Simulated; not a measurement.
# Charge state −2 of V_Ga-H in Ga2O3 (R-3c)

One charge state (−2) of a complex in Ga2O3 (R-3c), run in a cell of 80 host atoms with 1 Ga taken out and 1 H put in.

Calculated with an electronic-structure code; plane-wave PAW DFT, PBEsol; relaxation and single points of a defect supercell at fixed charge in a uniform background.

**1. The structure**

The cell holds 80 atoms: 31 Ga, 48 O and 1 H. Its edges and angles: a = 10.665 Å, b = 10.665 Å, c = 10.665 Å, α = 55.9°, β = 55.9°, γ = 55.9°. It derives from Ga2O3 (space group R-3c). Nearest the centre at fractional (0.572, 0.572, 0.572): H80 at 0.93 Å, O57 at 1.93 Å, O35 at 1.93 Å, O66 at 1.93 Å, O68 at 2.08 Å, O39 at 2.08 Å, O60 at 2.08 Å, Ga73 at 2.84 Å. The cell carries charge −2.

As a file:

```xyz
80
Lattice="5.0010 2.8873 8.9658 -5.0010 2.8873 8.9658 0.0000 -5.7747 8.9658" Properties=species:S:1:pos:R:3 pbc="T T T"
Ga    0.0000    0.0000   11.5084
Ga    0.0000    0.0000    8.6647
Ga    0.0000    0.0000    1.9403
Ga    0.0000    0.0000    4.7840
O     0.7571    1.5760    5.6036
O     0.9863   -1.4437    5.6036
O    -1.7434   -0.1323    5.6036
O    -0.7571   -1.5760    7.8451
O     1.7434    0.1323    7.8451
O    -0.9863    1.4437    7.8451
Ga    0.0000   -2.8873   15.9913
Ga    0.0000   -2.8873   13.1476
Ga    0.0000   -2.8873    6.4232
Ga    0.0000   -2.8873    9.2670
O     0.7571   -1.3114   10.0866
O     0.9863   -4.3310   10.0866
O    -1.7434   -3.0197   10.0866
O    -0.7571   -4.4633   12.3280
O     1.7434   -2.7550   12.3280
O    -0.9863   -1.4437   12.3280
Ga   -2.5005    1.4437   15.9913
Ga   -2.5005    1.4437   13.1476
Ga   -2.5005    1.4437    6.4232
Ga   -2.5005    1.4437    9.2670
O    -1.7434    3.0197   10.0866
O    -1.5142    0.0000   10.0866
O    -4.2439    1.3114   10.0866
O    -3.2576   -0.1323   12.3280
O    -0.7571    1.5760   12.3280
O    -3.4868    2.8873   12.3280
Ga   -2.5005   -1.4437   20.4742
Ga   -2.5005   -1.4437   17.6305
Ga   -2.5005   -1.4437   10.9061
Ga   -2.5005   -1.4437   13.7499
O    -1.7434    0.1323   14.5695
O    -1.5142   -2.8873   14.5695
O    -4.2439   -1.5760   14.5695
O    -3.2576   -3.0197   16.8109
O    -0.7571   -1.3114   16.8109
O    -3.4868    0.0000   16.8109
Ga    2.5005    1.4437   15.9913
Ga    2.5005    1.4437   13.1476
Ga    2.5005    1.4437    6.4232
Ga    2.5005    1.4437    9.2670
O     3.2576    3.0197   10.0866
O     3.4868    0.0000   10.0866
O     0.7571    1.3114   10.0866
O     1.7434   -0.1323   12.3280
O     4.2439    1.5760   12.3280
O     1.5142    2.8873   12.3280
Ga    2.5005   -1.4437   20.4742
Ga    2.5005   -1.4437   17.6305
Ga    2.5005   -1.4437   10.9061
Ga    2.5005   -1.4437   13.7499
O     3.2576    0.1323   14.5695
O     3.4868   -2.8873   14.5695
O     0.7571   -1.5760   14.5695
O     1.7434   -3.0197   16.8109
O     4.2439   -1.3114   16.8109
O     1.5142    0.0000   16.8109
Ga    0.0000    2.8873   20.4742
Ga    0.0000    2.8873   17.6305
Ga    0.0000    2.8873   10.9061
Ga    0.0000    2.8873   13.7499
O     0.7571    4.4633   14.5695
O     0.9863    1.4437   14.5695
O    -1.7434    2.7550   14.5695
O    -0.7571    1.3114   16.8109
O     1.7434    3.0197   16.8109
O    -0.9863    4.3310   16.8109
Ga    0.0000    0.0000   24.9572
Ga    0.0000    0.0000   22.1134
Ga    0.0000    0.0000   18.2328
O     0.7571    1.5760   19.0524
O     0.9863   -1.4437   19.0524
O    -1.7434   -0.1323   19.0524
O    -0.7571   -1.5760   21.2938
O     1.7434    0.1323   21.2938
O    -0.9863    1.4437   21.2938
H    -0.8395    0.0629   14.9952
```

Known beforehand: the electronic dielectric constant, (4.48, 4.48, 4.34), and the static one, (13.08, 13.08, 18.82), from a response run on this crystal (DFPT, PBEsol) at that run's own cell.

The cell's shortest repeat is 10.0 Å.

The total moment is held at 2 μB.

**2. Relaxation, PBEsol**

Each atom starts 0.05 Å or so off its site in a random direction. Forces are taken at one point at (¼, ¼, ¼). The cell holds 2 electrons more than the neutral one, with a uniform background that keeps it neutral on the whole. The moment is locked at 2 μB to get this spin state; other moments, where tried, are runs of their own.

Contents of qm2_M2.relax/input.yaml:

```yaml
crystal:
  lattice:
    - [2.50051634, 1.4436738, 4.48291352]
    - [-2.50051634, 1.4436738, 4.48291352]
    - [0.0, -2.88734754, 4.48291354]
  atoms:
    - { symbol: Ga, position: [0.85572467, 0.85572467, 0.85572467] }
    - { symbol: Ga, position: [0.64427533, 0.64427533, 0.64427533] }
    - { symbol: Ga, position: [0.14427533, 0.14427533, 0.14427533] }
    - { symbol: Ga, position: [0.35572467, 0.35572467, 0.35572467] }
    - { symbol: O, position: [0.75, 0.4472156, 0.0527844] }
    - { symbol: O, position: [0.4472156, 0.0527844, 0.75] }
    - { symbol: O, position: [0.0527844, 0.75, 0.4472156] }
    - { symbol: O, position: [0.25, 0.5527844, 0.9472156] }
    - { symbol: O, position: [0.9472156, 0.25, 0.5527844] }
    - { symbol: O, position: [0.5527844, 0.9472156, 0.25] }
  supercell: [2, 2, 2]
  defects:
    - { vacancy: 72 }
    - { interstitial: { symbol: H, position: [0.477196, 0.645057, 0.550226] } }
total_charge: -2
basis:
  ecutwfc: 420
  xc_grid: 2
hamiltonian:
  xc: pbesol
  pseudopotentials: { kind: paw, paw: { folder: soft_1 }, xc_functional: pbe }
kpoints:
  mp_grid: { grid: [1, 1, 1], shift: [0.25, 0.25, 0.25] }
magnetization:
  spin_polarized: true
  initial_magnetization: 2
  spin_locking: { lock_magnetization: hard }
scf:
  occupations: { method: fixed }
  max_iter: 80
output:
  forces: true
  charged_corrections:
    epsilon: [4.48, 4.48, 4.34]
    static_epsilon: [13.08, 13.08, 18.82]
    defect_position: [0.572138, 0.572138, 0.572138]
relax:
  f_tol: 0.02
  max_steps: 80
  random_displacement: { amplitude: 0.05, seed: 121 }
checkpoint:
  write: "../qm2_M2.relax.run"
  compress: false
  write_wavefunctions: true
  write_every: 100000
```

Launch:

```sh
$ dft run input.yaml --threads 4 --pin off --max-ram 15073MiB --backend cpu --events-out ev --progress --plain --runs-dir out
```

Numbers of over 12 decimals in the logs are rounded to 6 here.

Output:

```text
[... repeated set-up lines and file paths are left out, and long positions are rounded to six places ...]
Engine: dft, aarch64-unknown-linux-gnu
Pseudopotentials: kind: paw
Pseudopotential: Ga, paw, valence charge 13, recommended cutoff 420 eV (normal), soft_1/Ga.paw
Pseudopotential: O, paw, valence charge 6, recommended cutoff 420 eV (normal), soft_1/O.paw
Pseudopotential: H, paw, valence charge 1, recommended cutoff 420 eV (normal), soft_1/H.paw
Functional definition: PBEsol
  exchange = pbesol_x
  correlation = pbesol_c
Crystal: 80 atoms, lattice volume = 776.784 Å³
Basis set: ecut = 420 eV, 15215 PW (Γ), exchange–correlation on 144×144×144 points (8 copies of the dense FFT grid, shifted against one another)
Bands: 428, of which v1, the nominal top of the filled ones, is band 347 counted from 1 (346 counted from 0)
Symmetry: 1 space group operations
k-points: 1
Non-local potential: Ga, projectors of the file, l = 0: 2, l = 1: 2, l = 2: 3, l = 3: 1
Non-local potential: O, projectors of the file, l = 0: 2, l = 1: 2, l = 2: 1
Non-local potential: H, projectors of the file, l = 0: 2, l = 1: 1
PAW form: soft (Blöchl's): semilocal exchange-correlation on the pseudo side does not see the compensation charge
PAW frozen core: Ga, regenerated for the run's functional, and the local potential with it (the file was generated under x = pbe(κ = 0.804, μ = 0.219515), c = pbe(β = 0.066725))
PAW frozen core: O, regenerated for the run's functional, and the local potential with it (the file was generated under x = pbe(κ = 0.804, μ = 0.219515), c = pbe(β = 0.066725))
PAW one-centre angular grid: Ga, 590 points (default); XC on 64 Gauss nodes
PAW one-centre angular grid: O, 110 points (default); XC on 64 Gauss nodes
PAW one-centre angular grid: H, 110 points (default); XC on 64 Gauss nodes
Initial density: superposition of atomic densities (chi_scale 0.1, normalization cell, long waves kept (reshape's long-wave potential 0.37 eV rms))
Starting moments: Σ|m| = 2 μB on 80 of 80 sites
Initial wavefunctions: pseudopotential atomic-orbital guess
Functional: x = pbesol(κ = 0.804, μ = 0.123457), c = pbesol(β = 0.046)
SCF iter   1: F=—  HF=-142988.922067 eV  |F-HF|=—  |Δ(HF+E_count)|=         —  Δρ=5.81e-2 (↑5.21e-2 ↓5.81e-2)  dr2=4.07e1  dr2_m=3.40e-1  M=2.000 μB ∫|m|=2.080 μB  β_m=0.30  ethr=3.10e-3  ⟨swp⟩=4.0  Hψ=2346  notcnv=0  defer=152
preconditioner: auto → Resta (q_TF=auto, 2.678 Å⁻¹)  ε∞=4.5  [insulator: Δε(μ)=0.152 eV  Ē_g=18.774 eV  n_scr=264 (ndim 8)  ℏωp=35.1 eV  f_vac=0.000  ε∞_Penn≈4.5]
spin=Collinear: Resta preconditioning applied to the charge; magnetization (m = ρ↑ − ρ↓) channel mixes plain (no charge-response kernel on spin).
SCF iter   2: F=—  HF=-142982.808426 eV  |F-HF|=—  |Δ(HF+E_count)|=    6.11e0  Δρ=4.13e-2 (↑3.54e-2 ↓4.13e-2)  dr2=2.05e1  dr2_m=4.35e-1  M=2.000 μB ∫|m|=2.089 μB  β_m=0.57  ethr=3.10e-3  ⟨swp⟩=3.0  Hψ=1531  notcnv=0  defer=156
SCF iter   3: F=—  HF=-142980.541970 eV  |F-HF|=—  |Δ(HF+E_count)|=    2.27e0  Δρ=3.50e-2 (↑1.76e-2 ↓3.50e-2)  dr2=1.84e1  dr2_m=8.86e-1  M=2.000 μB ∫|m|=2.171 μB  β_m=0.50  ethr=2.95e-3  ⟨swp⟩=3.0  Hψ=1410  notcnv=0  defer=158
SCF iter   4: F=—  HF=-142977.245534 eV  |F-HF|=—  |Δ(HF+E_count)|=    3.30e0  Δρ=2.02e-2 (↑4.39e-3 ↓2.02e-2)  dr2=4.76e0  dr2_m=5.83e-1  M=2.000 μB ∫|m|=2.166 μB  β_m=0.50  ethr=2.65e-3  ⟨swp⟩=2.0  Hψ=1246  notcnv=0  defer=156
SCF iter   5: F=—  HF=-142977.104801 eV  |F-HF|=—  |Δ(HF+E_count)|=   1.41e-1  Δρ=1.97e-2 (↑3.38e-3 ↓1.97e-2)  dr2=4.54e0  dr2_m=6.11e-1  M=2.000 μB ∫|m|=2.171 μB  β_m=0.46  ethr=6.85e-4  ⟨swp⟩=2.0  Hψ=1539  notcnv=0  defer=157
SCF iter   6: F=—  HF=-142976.789574 eV  |F-HF|=—  |Δ(HF+E_count)|=   3.15e-1  Δρ=1.29e-2 (↑2.62e-3 ↓1.29e-2)  dr2=1.81e0  dr2_m=2.92e-1  M=2.000 μB ∫|m|=2.151 μB  β_m=0.47  ethr=6.55e-4  ⟨swp⟩=2.0  Hψ=1310  notcnv=0  defer=157
SCF iter   7: F=—  HF=-142976.712690 eV  |F-HF|=—  |Δ(HF+E_count)|=   7.69e-2  Δρ=5.93e-3 (↑2.15e-3 ↓5.93e-3)  dr2=3.65e-1  dr2_m=7.01e-2  M=2.000 μB ∫|m|=2.131 μB  β_m=0.58  ethr=2.61e-4  ⟨swp⟩=2.0  Hψ=1241  notcnv=0  defer=157
SCF iter   8: F=—  HF=-142976.803324 eV  |F-HF|=—  |Δ(HF+E_count)|=   9.06e-2  Δρ=1.61e-2 (↑1.18e-3 ↓1.61e-2)  dr2=2.52e0  dr2_m=4.45e-1  M=2.000 μB ∫|m|=2.151 μB  β_m=0.51  ethr=5.26e-5  ⟨swp⟩=3.0  Hψ=1321  notcnv=0  defer=158  recentre
SCF iter   9: F=—  HF=-142976.738986 eV  |F-HF|=—  |Δ(HF+E_count)|=   6.43e-2  Δρ=5.42e-3 (↑7.93e-4 ↓5.42e-3)  dr2=3.14e-1  dr2_m=5.15e-2  M=2.000 μB ∫|m|=2.134 μB  β_m=0.48  ethr=5.26e-5  ⟨swp⟩=2.5  Hψ=1318  notcnv=0  defer=158
SCF iter  10: F=—  HF=-142976.729952 eV  |F-HF|=—  |Δ(HF+E_count)|=   9.03e-3  Δρ=5.78e-3 (↑2.84e-4 ↓5.78e-3)  dr2=3.13e-1  dr2_m=5.87e-2  M=2.000 μB ∫|m|=2.130 μB  β_m=0.59  ethr=4.53e-5  ⟨swp⟩=2.0  Hψ=1238  notcnv=0  defer=158
SCF iter  11: F=—  HF=-142976.728190 eV  |F-HF|=—  |Δ(HF+E_count)|=   1.76e-3  Δρ=4.88e-3 (↑2.31e-4 ↓4.88e-3)  dr2=2.38e-1  dr2_m=4.12e-2  M=2.000 μB ∫|m|=2.128 μB  β_m=0.69  ethr=4.50e-5  ⟨swp⟩=1.0  Hψ=704  notcnv=0  defer=152
SCF iter  12: F=—  HF=-142976.726757 eV  |F-HF|=—  |Δ(HF+E_count)|=   1.43e-3  Δρ=2.86e-3 (↑2.50e-4 ↓2.86e-3)  dr2=8.20e-2  dr2_m=1.44e-2  M=2.000 μB ∫|m|=2.128 μB  β_m=0.51  ethr=3.42e-5  ⟨swp⟩=2.5  Hψ=723  notcnv=0  defer=154
SCF iter  13: F=—  HF=-142976.725619 eV  |F-HF|=—  |Δ(HF+E_count)|=   1.14e-3  Δρ=2.41e-3 (↑1.18e-4 ↓2.41e-3)  dr2=5.75e-2  dr2_m=1.04e-2  M=2.000 μB ∫|m|=2.128 μB  β_m=0.66  ethr=1.18e-5  ⟨swp⟩=1.5  Hψ=705  notcnv=0  defer=156
SCF iter  14: F=—  HF=-142976.724377 eV  |F-HF|=—  |Δ(HF+E_count)|=   1.24e-3  Δρ=1.13e-3 (↑5.69e-5 ↓1.13e-3)  dr2=1.24e-2  dr2_m=2.26e-3  M=2.000 μB ∫|m|=2.127 μB  β_m=0.49  ethr=8.29e-6  ⟨swp⟩=1.0  Hψ=704  notcnv=0  defer=152
SCF iter  15: F=—  HF=-142976.724132 eV  |F-HF|=—  |Δ(HF+E_count)|=   2.45e-4  Δρ=5.35e-4 (↑3.41e-5 ↓5.35e-4)  dr2=2.76e-3  dr2_m=5.00e-4  M=2.000 μB ∫|m|=2.127 μB  β_m=0.47  ethr=1.78e-6  ⟨swp⟩=1.5  Hψ=709  notcnv=0  defer=152
SCF iter  16: F=—  HF=-142976.723298 eV  |F-HF|=—  |Δ(HF+E_count)|=   8.34e-4  Δρ=4.52e-4 (↑3.04e-5 ↓4.52e-4)  dr2=2.02e-3  dr2_m=3.52e-4  M=2.000 μB ∫|m|=2.126 μB  β_m=0.35  ethr=3.98e-7  ⟨swp⟩=2.0  Hψ=791  notcnv=0  defer=152
SCF iter  17: F=—  HF=-142976.723249 eV  |F-HF|=—  |Δ(HF+E_count)|=   4.87e-5  Δρ=4.30e-5 (↑1.35e-5 ↓4.30e-5)  dr2=1.88e-5  dr2_m=3.01e-6  M=2.000 μB ∫|m|=2.126 μB  β_m=0.47  ethr=2.91e-7  ⟨swp⟩=1.5  Hψ=707  notcnv=0  defer=152
SCF iter  18: F=—  HF=-142976.723248 eV  |F-HF|=—  |Δ(HF+E_count)|=   8.10e-7  Δρ=2.09e-5 (↑6.70e-6 ↓2.09e-5)  dr2=4.30e-6  dr2_m=7.71e-7  M=2.000 μB ∫|m|=2.126 μB  β_m=0.65  ethr=1.44e-9  ⟨swp⟩=3.0  Hψ=1932  notcnv=0
[...]
SCF iter   4: F=—  HF=-142979.089974 eV  |F-HF|=—  |Δ(HF+E_count)|=   4.44e-4  Δρ=1.67e-4 (↑1.24e-4 ↓1.67e-4)  dr2=3.29e-4  dr2_m=1.58e-5  M=2.000 μB ∫|m|=2.122 μB  β_m=0.27  ethr=5.83e-7  ⟨swp⟩=2.0  Hψ=735  notcnv=0  defer=152
SCF iter   5: F=—  HF=-142979.089989 eV  |F-HF|=—  |Δ(HF+E_count)|=   1.59e-5  Δρ=6.01e-5 (↑3.67e-5 ↓6.01e-5)  dr2=4.82e-5  dr2_m=5.04e-6  M=2.000 μB ∫|m|=2.122 μB  β_m=0.41  ethr=4.74e-8  ⟨swp⟩=2.0  Hψ=1260  notcnv=0  defer=152
SCF iter   6: F=—  HF=-142979.089180 eV  |F-HF|=—  |Δ(HF+E_count)|=   8.10e-4  Δρ=7.00e-5 (↑2.51e-5 ↓7.00e-5)  dr2=7.11e-5  dr2_m=5.99e-6  M=2.000 μB ∫|m|=2.122 μB  β_m=0.38  ethr=6.94e-9  ⟨swp⟩=2.0  Hψ=1314  notcnv=0  defer=152
SCF iter   7: F=—  HF=-142979.089184 eV  |F-HF|=—  |Δ(HF+E_count)|=   4.50e-6  Δρ=3.59e-5 (↑1.27e-5 ↓3.59e-5)  dr2=1.70e-5  dr2_m=1.82e-6  M=2.000 μB ∫|m|=2.122 μB  β_m=0.39  ethr=6.94e-9  ⟨swp⟩=2.0  Hψ=1314  notcnv=0  defer=152
SCF iter   8: F=—  HF=-142979.089184 eV  |F-HF|=—  |Δ(HF+E_count)|=   1.12e-7  Δρ=1.12e-5 (↑5.19e-6 ↓1.12e-5)  dr2=2.07e-6  dr2_m=1.45e-7  M=2.000 μB ∫|m|=2.122 μB  β_m=0.37  ethr=2.44e-9  ⟨swp⟩=2.0  Hψ=1030  notcnv=0  defer=152
SCF iter   9: F=—  HF=-142979.089184 eV  |F-HF|=—  |Δ(HF+E_count)|=   1.91e-7  Δρ=3.16e-6 (↑2.87e-6 ↓3.16e-6)  dr2=3.35e-7  dr2_m=3.27e-9  M=2.000 μB ∫|m|=2.122 μB  β_m=0.58  ethr=2.98e-10  ⟨swp⟩=2.0  Hψ=1314  notcnv=0  defer=152
SCF iter  10: F=—  HF=-142979.089184 eV  |F-HF|=—  |Δ(HF+E_count)|=   1.92e-7  Δρ=2.36e-6 (↑1.67e-6 ↓2.36e-6)  dr2=1.27e-7  dr2_m=4.25e-9  M=2.000 μB ∫|m|=2.122 μB  β_m=0.59  ethr=1.44e-11  ⟨swp⟩=4.0  Hψ=2267  notcnv=0
iter 11 did not close the SCF: its close was put off for a magnetic moment that had not settled (scf_convergence_deferred on its scf_iter line)
SCF iter  11: F=-142979.089184 eV  HF=-142979.089184 eV  |F-HF|=5.48e-8  |Δ(HF+E_count)|=   4.18e-8  Δρ=2.11e-6 (↑8.53e-7 ↓2.11e-6)  dr2=7.21e-8  dr2_m=4.78e-9  M=2.000 μB ∫|m|=2.122 μB  β_m=0.50  ethr=1.44e-11  ⟨swp⟩=3.0  Hψ=2228  notcnv=0
SCF iter  12: F=—  HF=-142979.089184 eV  |F-HF|=—  |Δ(HF+E_count)|=   3.43e-9  Δρ=4.03e-6 (↑5.11e-7 ↓4.03e-6)  dr2=1.92e-7  dr2_m=2.50e-8  M=2.000 μB ∫|m|=2.122 μB  β_m=0.34  ethr=1.04e-11  ⟨swp⟩=2.0  Hψ=1312  notcnv=0  defer=152  recentre
SCF iter  13: F=-142979.089184 eV  HF=-142979.089184 eV  |F-HF|=3.73e-9  |Δ(HF+E_count)|=   7.51e-9  Δρ=6.19e-7 (↑3.57e-7 ↓6.19e-7)  dr2=7.76e-9  dr2_m=3.82e-10  M=2.000 μB ∫|m|=2.122 μB  ethr=1.04e-11  ⟨swp⟩=1.0  Hψ=2173  notcnv=0
SCF 8 converged in 13 iterations: F = -142979.089184 eV  dr2 = 7.76e-9
relax step   8: F+E_penalty+E_count = -142979.08918429 eV  Δ(F+E_penalty+E_count) = -2.640e-3 eV  max|allowed force component| = 1.237e-2 eV/Å  Δτ_max = 0.0184 Å  (13 SCF iters, accepted)
NSCF: frozen V_eff on 1 k-points
the band table was solved once a step of the walk had ended and its energy, with any forces and stress, was formed, with the checks that follow a solve (3256 applications of the Hamiltonian). They found nothing against the state; [...]
SCF converged after 13 iterations
Stability checked in part: among states of this total moment the steps that led to this state did not find it unstable. No probe was made; neither looks for a lower state of another moment (fixed_total_moment; see scf.lower_state_search)
Magnetization: 2.0000 μB (348.0000 up, 346.0000 down)
Absolute magnetization: 2.0247 μB (∫|ρ↑−ρ↓|, with the PAW one-centre terms)
Spin contamination: 0.0016 ħ² per cell (⟨S²⟩ above its minimum at these occupations)
Per-site moments (μB) at R_I (Å): [(0.00616059, 0.795331), (0.0060674, 0.793674), (0.00646978, 0.794416), [... 77 left out ...]
Free energy (F): -142979.089184 eV
Harris-Foulkes:  -142979.089184 eV  (|F-HF|=3.73e-9)
Internal energy: -142979.089184 eV  (E = F + TS)
E sigma→0 (E₀):  -142979.089184 eV
Fermi energy:    10.398503 (↑ 11.858067, ↓ 8.841584) eV
--- Per-component energies (eV) ---
  E_band       = -236.850495
  E_kinetic    = 11639.444898
  E_local      = -51736.031951  (includes V_loc(G=0)·N_el)
  E_nonlocal   = -128.674371
  E_hartree    = 30659.867392
  E_xc         = -5338.919470
  E_vxc        = -6101.852138  (∫ρ·V_xc dr)
  E_paw        = -68358.324889  (= ΣΔE_a)
  E_vpaw       = -15229.501151  (= ΣTr[D̂ρ^β])
  E_aug_tail   = 0.030707  (compensation charges beyond the density's cutoff)
  E_ewald      = -59744.927672
  E_core_change = 28.446172  (= ΣΔE_core)
  E_smearing   = -0.000000  (= −TS)
  E_closure    = -0.000000  (closes the sum)
  E_deformation_potential = -36.376197  (in the stress; not in F)
  Σ components = -142979.089184   (vs F -142979.089184, Δ=0.00e0)
--- Forces (eV/Å), atoms counted from 1 ---
  atom   1  Ga     0.00002261     0.00004740     0.00064667
  atom   2  Ga     0.00032727     0.00293562     0.00082646
  [... 8 atoms left out ...]
  atom  11  Ga     0.00513319     0.00516962    -0.00299318
  [... 23 atoms left out ...]
  atom  35  O      0.00577363    -0.00695422    -0.00134200
  [... 3 atoms left out ...]
  atom  39  O      0.00207985    -0.00079388    -0.00137323
  [... 1 atom left out ...]
  atom  41  Ga     0.00369274    -0.00777891     0.00467709
  [... 15 atoms left out ...]
  atom  57  O      0.00114475    -0.00088424    -0.00085768
  [... 2 atoms left out ...]
  atom  60  O     -0.00305367     0.00348144    -0.00088133
  [... 5 atoms left out ...]
  atom  66  O     -0.00063527     0.00476900     0.00042462
  [... 1 atom left out ...]
  atom  68  O     -0.00383312    -0.00031590    -0.00263490
  [... 4 atoms left out ...]
  atom  73  Ga     0.00378791    -0.00204386    -0.00512851
  [... 6 atoms left out ...]
  atom  80  H     -0.01237073    -0.00549424     0.00239469
  max |Σ_I F_I| component: 4.74e-5 eV/Å
--- Charged-cell corrections in eV (Makov–Payne, q = -2.000 e, ε = [13.080, 13.080, 18.820]) ---
  F (periodic)     = -142979.089184  (uncorrected; the corrections below are reported, never added to it)
  E_corr1          = +0.612198  (monopole, q²α_M/2ε̄L, of the cell on which ε is isotropic)
  F Makov-Payne    = -142978.476987  (F + E_corr1; no measured alignment; for a localised charge, not one spread in a band: unchecked)
  no potential alignment in this run, which stands beside a crystal: run the host's input off dft write-host-input, and read the two finished runs by dft place-levels (neither reads a slab, a wire or a sheet, whose cell leaves a vacuum)
--- Band table (eV) ---
  k-point 0 ↑: bands = ["-10.3277", "-10.0106", "-9.6852", "-9.4378", [... 420 left out ...] "20.4631", "20.5367", "20.6400", "20.7035"]
  k-point 0 ↓: bands = ["-10.3030", "-9.9903", "-9.6527", "-9.4121", [... 420 left out ...] "20.4982", "20.5747", "20.6777", "20.7402"]
--- Relaxed structure (8 steps of the walk, 7 accepted, 0 SCFs on fresh bases) ---
  F+E_penalty+E_count = -142979.08918429 eV   max|allowed force component| = 1.237e-2 eV/Å
  atoms:
    - { symbol: Ga, position: [0.428276, 0.426623, 0.428056] }
    - { symbol: Ga, position: [0.319849, 0.322204, 0.320570] }
    [... 8 atoms left out ...]
    - { symbol: Ga, position: [0.434619, 0.435770, 0.912957] }
    [... 23 atoms left out ...]
    - { symbol: O, position: [0.373438, 0.721462, 0.530446] }
    [... 3 atoms left out ...]
    - { symbol: O, position: [0.468971, 0.631651, 0.786421] }
    [... 1 atom left out ...]
    - { symbol: Ga, position: [0.911300, 0.433790, 0.437052] }
    [... 15 atoms left out ...]
    - { symbol: O, position: [0.520542, 0.367388, 0.732733] }
    [... 2 atoms left out ...]
    - { symbol: O, position: [0.787694, 0.468222, 0.632557] }
    [... 5 atoms left out ...]
    - { symbol: O, position: [0.733337, 0.520177, 0.366185] }
    [... 1 atom left out ...]
    - { symbol: O, position: [0.631764, 0.786188, 0.467958] }
    [... 4 atoms left out ...]
    - { symbol: Ga, position: [0.671695, 0.670798, 0.671658] }
    [... 6 atoms left out ...]
    - { symbol: H, position: [0.469112, 0.620893, 0.545866] }
```

It took 8 min on 4 threads of Arm Neoverse V1, shared host; peak memory 3.9 GiB; 31 min of CPU time.

The steps of the relaxation:

```csv
step,energy less that of the first step (eV),largest force component (eV/Å)
1,0.0000,2.0838
2,-1.5505,1.3199
3,-2.0080,5.6896
4,-2.3345,0.5881
5,-2.3626,0.0900
6,-2.3633,0.0684
7,-2.3630,0.0653
8,-2.3659,0.0124
```

Relaxation step 7 was tried and not accepted.

The atoms that moved most (Å, from the sites as typed, ahead of the random displacement, the mean shift of all atoms taken out):

```csv
atom,dx,dy,dz,length
H80,0.074,-0.067,-0.330,0.345
Ga73,-0.002,-0.001,-0.176,0.176
Ga41,-0.119,-0.083,-0.015,0.146
O60,0.077,-0.026,0.119,0.144
O39,-0.063,-0.051,0.106,0.134
Ga11,-0.012,0.129,-0.004,0.130
O68,-0.022,0.081,0.096,0.128
O66,0.073,0.062,-0.049,0.108
```

The largest force component ends at 0.0124 eV/Å, within the tolerance of 0.02 eV/Å. The energy fell by 2.37 eV, counted from the randomly displaced start.

The atoms nearest to the centre after the run:

```csv
atom,distance (Å)
H80,1.048
O35,1.925
O57,2.026
O66,2.038
O68,2.201
O39,2.205
O60,2.221
Ga73,2.669
```

Neighbours of the added atoms: H80: O35 0.99, O57 2.26, O66 2.37 Å.

[end of part 1 of 2]

[Logs are printed without paths, hosts, clocks, repeated set-up lines and the standing remarks that a program may print on its own settings, such as how far it seeks lower states.]

[Hosts, paths, dates, database ids (printed as entryN), source tags and the programs' standing remarks are cut or masked in the printed files.]

[A defect's name tells the site on which it was built; relaxed atoms can leave that site.]

[For some hosts the program warned that the k-mesh of the response run may be too coarse for force constants and the static dielectric constant; such warnings are not shown here.]
